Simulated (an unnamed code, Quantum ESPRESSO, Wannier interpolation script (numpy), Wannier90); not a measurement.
# Spin Hall response of AgAu, part 2 of 2

How well does AgAu turn a charge current into a spin current?

Quantum ESPRESSO and Wannier90; PBEsol, plane waves, spinors with spin–orbit coupling; Wannier interpolation.

So far. Step 2 (SCF on spinors): The run, held to time reversal, converged; its Fermi energy lies at 18.32 eV on this program's zero.

### 7. Check of the interpolation

Level of this step: PBEsol plane-wave DFT on spinors with spin-orbit coupling, PseudoDojo norm-conserving fully relativistic potentials; Wannier interpolation (Wannier90).

Before any sum the model is held against the path.

w.win reads:

```
(the same file with)
geninterp = true
```

Launch:

```console
$ OMP_NUM_THREADS=1 postw90.x w > geninterp.out
```

Log:

```text
[excerpt: banners, tables of k-points and intermediate centres left out]
                                    SYSTEM
                                    ------
                              Lattice Vectors (Ang)
                    a_1     1.457588   0.841539   4.730641
                    a_2    -1.457588   0.841539   4.730641
                    a_3     0.000000  -1.683077   4.730641
                   Unit Cell Volume:      34.81610  (Ang^3)
                        Reciprocal-Space Vectors (Ang^-1)
                    b_1     2.155337   1.244384   0.442730
                    b_2    -2.155337   1.244384   0.442730
                    b_3    -0.000000  -2.488768   0.442730
 *----------------------------------------------------------------------------*
 |   Site       Fractional Coordinate          Cartesian Coordinate (Ang)     |
 +----------------------------------------------------------------------------+
 | ag   1   0.00000   0.00000   0.00000   |    0.00000   0.00000   0.00000    |
 | au   1   0.50000   0.50000   0.50000   |    0.00000   0.00000   7.09596    |
 *----------------------------------------------------------------------------*
 *-------------------------------- POSTW90 -----------------------------------*
 |  Number of Wannier Functions               :                36             |
 |  Number of electrons per state             :                 1             |
 |  Scissor shift applied to conduction bands :             0.000             |
 |  Number of valence bands                   :       not defined             |
 |  Fermi energy (eV)                         :             0.000             |
 |  Output verbosity (1=low, 5=high)          :                 1             |
 |  Timing Level (1=low, 5=high)              :                 1             |
[... cut ...]
 *----------------------------------------------------------------------------*
 *----------------------------------------------------------------------------*
 *------------------------Generic Band Interpolation--------------------------*
 |  Compute Properties at given k-points      :                 T             |
 |  Calculate band gradients                  :                 F             |
 |  Write data into a single file             :                 T             |
 *----------------------------------------------------------------------------*
 *---------------------------------- K-MESH ----------------------------------*
 +----------------------------------------------------------------------------+
 |                    Distance to Nearest-Neighbour Shells                    |
 |                    ------------------------------------                    |
 |          Shell             Distance (Ang^-1)          Multiplicity         |
 |          -----             -----------------          ------------         |
 +----------------------------------------------------------------------------+
 | The b-vectors are chosen automatically                                     |
 | The following shells are used:                       1,  2                 |
 +----------------------------------------------------------------------------+
 |                        Shell   # Nearest-Neighbours                        |
 |                        -----   --------------------                        |
 |                          1               2                                 |
 |                          2               6                                 |
 +----------------------------------------------------------------------------+
 | Completeness relation is fully satisfied [Eq. (B1), PRB 56, 12847 (1997)]  |
 +----------------------------------------------------------------------------+
 |                  b_k Vectors (Ang^-1) and Weights (Ang^2)                  |
 |                  ----------------------------------------                  |
 |            No.         b_k(x)      b_k(y)      b_k(z)        w_b           |
 |            ---        --------------------------------     --------        |
 +----------------------------------------------------------------------------+
 |                           b_k Directions (Ang^-1)                          |
 |                           -----------------------                          |
 |            No.           x           y           z                         |
 |            ---        --------------------------------                     |
 +----------------------------------------------------------------------------+
 Reading restart information from file w.chk :
 written on   at 21:23:35 ... done
 *---------------------------------------------------------------------------*
 |                      Generic Band Interpolation routines                  |
 *---------------------------------------------------------------------------*
 |                                All done.                                  |
 *---------------------------------------------------------------------------*
 *===========================================================================*
 *===========================================================================*
 All done: postw90 exiting
```

Wannier model against the run's bands. Electronic bands along the path, in eV, zero at the Fermi level; # counts the bands kept:

```tsv
point	#17	#18	#19	#20	#21	#22	#23	#24
Γ	-3.13	-3.13	-2.49	-2.49	-1.92	-1.92	-0.66	-0.66
halfway	-3.26	-3.26	-3.06	-3.06	-2.41	-2.41	-2.13	-2.13
T	-3.58	-3.58	-3.36	-3.36	-2.94	-2.94	-2.39	-2.39
halfway	-3.21	-3.21	-2.66	-2.66	-1.88	-1.88	-1.26	-1.26
H2	-2.63	-2.63	-2.18	-2.18	2.81	2.81	3.77	3.77
halfway	-2.66	-2.66	-2.23	-2.23	2.63	2.63	3.74	3.74
H0	-2.63	-2.63	-2.18	-2.18	2.81	2.81	3.77	3.77
halfway	-2.60	-2.60	-2.41	-2.41	1.59	1.59	2.03	2.03
L	-2.79	-2.79	-1.73	-1.73	0.68	0.68	1.21	1.21
halfway	-3.36	-3.36	-2.83	-2.83	-2.39	-2.39	2.10	2.10
Γ	-3.13	-3.13	-2.49	-2.49	-1.92	-1.92	-0.66	-0.66
```

The same for DFT:

```tsv
point	#17	#18	#19	#20	#21	#22	#23	#24
Γ	-3.13	-3.13	-2.49	-2.49	-1.92	-1.92	-0.66	-0.66
T	-3.58	-3.58	-3.36	-3.36	-2.94	-2.94	-2.39	-2.39
H2	-2.63	-2.63	-2.18	-2.18	2.76	2.76	3.45	3.45
H0	-2.63	-2.63	-2.18	-2.18	2.76	2.76	3.45	3.45
L	-2.79	-2.79	-1.73	-1.73	0.68	0.68	1.21	1.21
Γ	-3.13	-3.13	-2.49	-2.49	-1.92	-1.92	-0.66	-0.66
```

Numbers from this step:

```
miss along the path near the Fermi energy, r.m.s.  : 0.0226 eV
miss along the path near the Fermi energy, largest : 0.0561 eV
```

### 8. Sums over the zone

Now the model is summed over the zone. Several meshes show the convergence; the finer ones use the symmetry of the state to skip equivalent points.

A script takes Wannier90's subspace and gauge as they are, with no iterations of its own, and reads the exact spin matrices. Pairs of states closer than 0.02 eV are damped in the spin and orbital sums (the key broadening serves the optics alone). Meshes are rounded to multiples of the Wannier mesh, and the results are averaged over the point group, which imposes its zeros and equalities. 

berry.in reads:

```
seed = w
model = wannier90
reduce_mesh = true
fermi_energy = 18.31722
temperature = 100
threads = 2
electrons = 22
meshes = 18 18 18  36 36 36  48 48 48
outer_window = 9.29 57.05
frozen_window = 9.29 21.32
broadening = 0.1
```

Launch:

```console
$ python berry.py berry.in
```

Log:

```text
Wannier interpolation of Berry-phase quantities

 bands 74, functions 36, k-points 216 (6 6 6), neighbours 8
 states in the outer window: 68 to 72; frozen: 22 to 24
 subspace: Omega_I = 26.9030 A^2 [...]; least singular value of the projections 1.89e-01; [...]; share on the trial orbitals 0.9952
 total spread 46.7794 A^2
   n      centre (A)                     spread (A^2)
   1    0.0000    0.0000    0.0000     1.8934
   2    0.0000    0.0000    0.0000     1.8934
   3    0.0000    0.0000    0.0000     2.0565
   4    0.0000    0.0000    0.0000     2.0565
   5    0.0000    0.0000    0.0000     1.9862
   6    0.0000    0.0000    0.0000     1.9862
[...]
sums are averaged over 24 operations of the point group (12 with time reversal)
 Fermi level of the model for 22 electrons at 100 K: 18.3815 eV (+64 meV from the typed one)
 model ready after 24 s

 anomalous Hall conductivity at the Fermi level (S/cm)
   mesh            T = 0: yz          zx          xy    |  T: yz          zx          xy       seconds   points summed
   18   18   18          0.0         0.0         0.0  |         0.0         0.0         0.0      15.5      5832
   36   36   36          0.0         0.0         0.0  |         0.0         0.0         0.0      17.6      6912
   48   48   48          0.0         0.0         0.0  |         0.0         0.0         0.0      35.9     14040
 mesh 18 18 18: spin Hall z:xy x:yz y:zx     231.1     239.9     240.7; orbital    -669.5    -703.3    -716.9; Nernst   0.000   0.000   0.000
 mesh 36 36 36: spin Hall z:xy x:yz y:zx     230.2     244.3     245.4; orbital    -665.0    -703.3    -720.3; Nernst   0.000   0.000   0.000
 mesh 48 48 48: spin Hall z:xy x:yz y:zx     231.1     241.7     242.5; orbital    -674.5    -705.0    -727.3; Nernst   0.000   0.000   0.000
 largest part removed by the averaging on the shifted mesh 18 18 18 (noise of model and mesh): ahc 0, shc 5, ohc 9

 at the Fermi level, T = 100 K: states below 22.006, density of states 0.683 /eV a cell
[...]
plasma energies xx yy zz (eV):    9.451    9.451    8.469
[...]
spin Hall conductivity ((hbar/e) S/cm); rows current, columns field
   x         4.7        0.0        0.0
             0.0       -4.7      241.7
             0.0     -242.5        0.0
   y         0.0       -4.7     -241.7
            -4.7        0.0        0.0
           242.5        0.0        0.0
   z         0.0      231.1        0.0
          -231.1        0.0        0.0
             0.0        0.0        0.0
 orbital (atom-centred) Hall conductivity ((hbar/e) S/cm); rows current, columns field
   x         3.2        0.0        0.0
             0.0       -3.2     -705.0
             0.0      727.3        0.0
   y         0.0       -3.2      705.0
            -3.2        0.0        0.0
          -727.3        0.0        0.0
   z         0.0     -674.5        0.0
           674.5        0.0        0.0
             0.0        0.0        0.0
[...]
done after 93 s
```

The job ended after 94 s (2 threads; peak memory 0.74 GiB; 2.9 min of CPU time).

Counting electrons on the dense mesh moves the Fermi energy by +64 meV from the typed one; the mesh and smearing of the self-consistent run and the miss of the model all enter. All sums of the script use the moved value.

The model follows the run's bands within 1.5 eV of the Fermi energy to 23 meV r.m.s. and 56 meV at worst, inside the 50 and 400 meV that were set as limits.

On the meshes from coarse to fine the spin Hall component z:xy at 100 K reads 231, 230 and 231 (hbar/e) S/cm. The last step changes it by under 1 %, so at the Fermi energy the sum has settled for this model.

T = 100 K, mesh [48, 48, 48]. Table of spin Hall conductivity by shift of the Fermi energy, zero at the neutral filling; values in (hbar/e) S/cm:

```tsv
shift of the Fermi energy (eV)	z:xy	x:yz	y:zx
-1.50	1018	396	385
-1.40	849	383	382
-1.30	762	367	369
-1.20	668	356	360
-1.10	588	345	350
-1.00	533	335	340
-0.90	475	324	329
-0.80	430	314	319
-0.65	370	300	304
-0.55	339	292	295
-0.45	313	278	281
-0.35	287	272	275
-0.25	267	264	266
-0.15	251	253	255
-0.05	238	245	246
0.00	231	242	242
0.05	226	236	236
0.15	220	226	225
0.25	216	220	218
0.35	221	204	200
0.45	235	188	182
0.55	253	178	171
0.65	277	163	154
0.80	352	135	121
0.90	373	133	117
1.00	430	128	110
1.10	511	131	109
1.20	526	152	129
1.30	610	172	144
1.40	645	204	174
1.50	537	222	197
```

### 9. Spin Hall conductivity by postw90

postw90 gives one component by its own formula, as a check of size and sign.

w.win reads:

```
(the same file with)
berry = true
berry_task = shc
shc_method = qiao
berry_kmesh = 13 13 13
shc_alpha = 2
shc_beta = 3
shc_gamma = 1
kubo_adpt_smr = false
kubo_smr_fixed_en_width = 0.1
fermi_energy_min = 17.3172
fermi_energy_max = 19.3172
fermi_energy_step = 0.1
```

Launch:

```console
$ OMP_NUM_THREADS=1 mpirun -n 2 postw90.x w > shc.out
```

Log:

```text
[excerpt: banners, tables of k-points and intermediate centres left out]
                                    SYSTEM
                                    ------
                              Lattice Vectors (Ang)
                    a_1     1.457588   0.841539   4.730641
                    a_2    -1.457588   0.841539   4.730641
                    a_3     0.000000  -1.683077   4.730641
                   Unit Cell Volume:      34.81610  (Ang^3)
                        Reciprocal-Space Vectors (Ang^-1)
                    b_1     2.155337   1.244384   0.442730
                    b_2    -2.155337   1.244384   0.442730
                    b_3    -0.000000  -2.488768   0.442730
 *----------------------------------------------------------------------------*
 |   Site       Fractional Coordinate          Cartesian Coordinate (Ang)     |
 +----------------------------------------------------------------------------+
 | ag   1   0.00000   0.00000   0.00000   |    0.00000   0.00000   0.00000    |
 | au   1   0.50000   0.50000   0.50000   |    0.00000   0.00000   7.09596    |
 *----------------------------------------------------------------------------*
 *-------------------------------- POSTW90 -----------------------------------*
 |  Number of Wannier Functions               :                36             |
 |  Number of electrons per state             :                 1             |
 |  Scissor shift applied to conduction bands :             0.000             |
 |  Number of valence bands                   :       not defined             |
 |  Fermi energy     :      21 steps from   17.317 to   19.317 eV             |
 |  Output verbosity (1=low, 5=high)          :                 1             |
 |  Timing Level (1=low, 5=high)              :                 1             |
[... cut ...]
 +----------------------------------------------------------------------------+
 | Completeness relation is fully satisfied [Eq. (B1), PRB 56, 12847 (1997)]  |
 +----------------------------------------------------------------------------+
 |                  b_k Vectors (Ang^-1) and Weights (Ang^2)                  |
 |                  ----------------------------------------                  |
 |            No.         b_k(x)      b_k(y)      b_k(z)        w_b           |
 |            ---        --------------------------------     --------        |
 +----------------------------------------------------------------------------+
 |                           b_k Directions (Ang^-1)                          |
 |                           -----------------------                          |
 |            No.           x           y           z                         |
 |            ---        --------------------------------                     |
 +----------------------------------------------------------------------------+
 Reading restart information from file w.chk :
 written on   at 21:23:35 ... done
 Reading overlaps from w.mmn in get_AA_R
 Reading spin matrices from w.spn in get_SS_R : Created
 Reading spin matrices from w.spn in get_SHC_R : Created
 Reading overlaps from w.mmn in get_SHC_R
 Properties calculated in module  b e r r y
   * Spin Hall Conductivity
     Qiao's SHC (Phys.Rev.B 98.214402)
     Fermi energy scan
 Calculation started
   k-points       wall      diff
 Interpolation grid: 13 13 13
 Using fixed smearing
       fixed smearing width    0.100 eV
 Output data files related to Spin Hall conductivity:
   * w-shc-fermiscan.dat
 All done: postw90 exiting
```

T = 0 K, mesh [13, 13, 13]. Spin Hall conductivity, x:yz against shift of the Fermi energy, zero at the Fermi energy typed for the model:

```tsv
shift of the Fermi energy (eV)	spin Hall conductivity, x:yz ((hbar/e) S/cm)
-1.000	310
-0.900	305
-0.800	285
-0.700	271
-0.600	235
-0.500	216
-0.400	196
-0.300	206
-0.200	202
-0.100	223
0.000	214
0.100	210
0.200	202
0.300	202
0.400	193
0.500	128
0.600	118
0.700	78
0.800	76.7
0.900	35.8
1.000	-47.5
```

The scan is centred on the Fermi energy typed for the model. At zero temperature and on this coarse mesh it is a rough check: at zero shift it gives 214, and the dense sum at 100 K gave 242 for this component, at a Fermi energy moved by +64 meV. The two also damp close pairs of states differently (0.1 and 0.02 eV), which matters where spin–orbit splittings are that small.

### 10. By hand

The volume an atom is 17.41 Å³, and its cube root, d = 2.59 Å, serves as a length scale. One conductance quantum over that length gives (e²/h)/d = 3.874×10⁻⁵ S / 2.59×10⁻⁸ cm = 1496 S/cm. The computed 231 (ħ/e) × S/cm is 0.15 of that. For a sample with a resistivity of 50 μΩ cm (σ = 2×10⁴ S/cm, a value assumed for the example) the spin Hall angle, θ = (2e/ħ) σ_s/σ, would be 2 × 231/20000 = 2.3 %; authors who leave out the factor 2 quote half of that.

### 11. Results

```
spin Hall conductivity z:xy (spin:current,field) at 100 K : 231 (hbar/e) S/cm
Wannier functions                                         : 36, miss along the path 23 meV r.m.s. near the Fermi energy
```

What this shows: The spin Hall conductivity z:xy is 231 (hbar/e) S/cm. Along the transition series the intrinsic spin Hall conductivity tends to be negative up to about seven s and d electrons an atom and positive beyond, following the sign of L·S. This crystal has 11, and its sign follows the trend. Only the intrinsic part is computed; wherever there are carriers, scattering adds side-jump and skew parts of either sign. The cell comes from a database of computed structures and need not be a phase that has been made.

[Logs and program files are shortened in this print: banners, set-up blocks, solver, clock and traceback lines can be left out without a mark of their own.]

[Logs are printed without paths, hosts, clocks, repeated set-up lines and the standing remarks that a program may print on its own settings, such as how far it seeks lower states.]

[Hosts, paths, dates, database ids (printed as entryN), source tags and the programs' standing remarks are cut or masked in the printed files.]

[Where a cell is said to come from a database of computed structures, the database is the Materials Project.]

[Lattice constants of own cells that a recipe calls measured were typed without a cited source.]

[This study's Quantum ESPRESSO runs used version 7.5.]
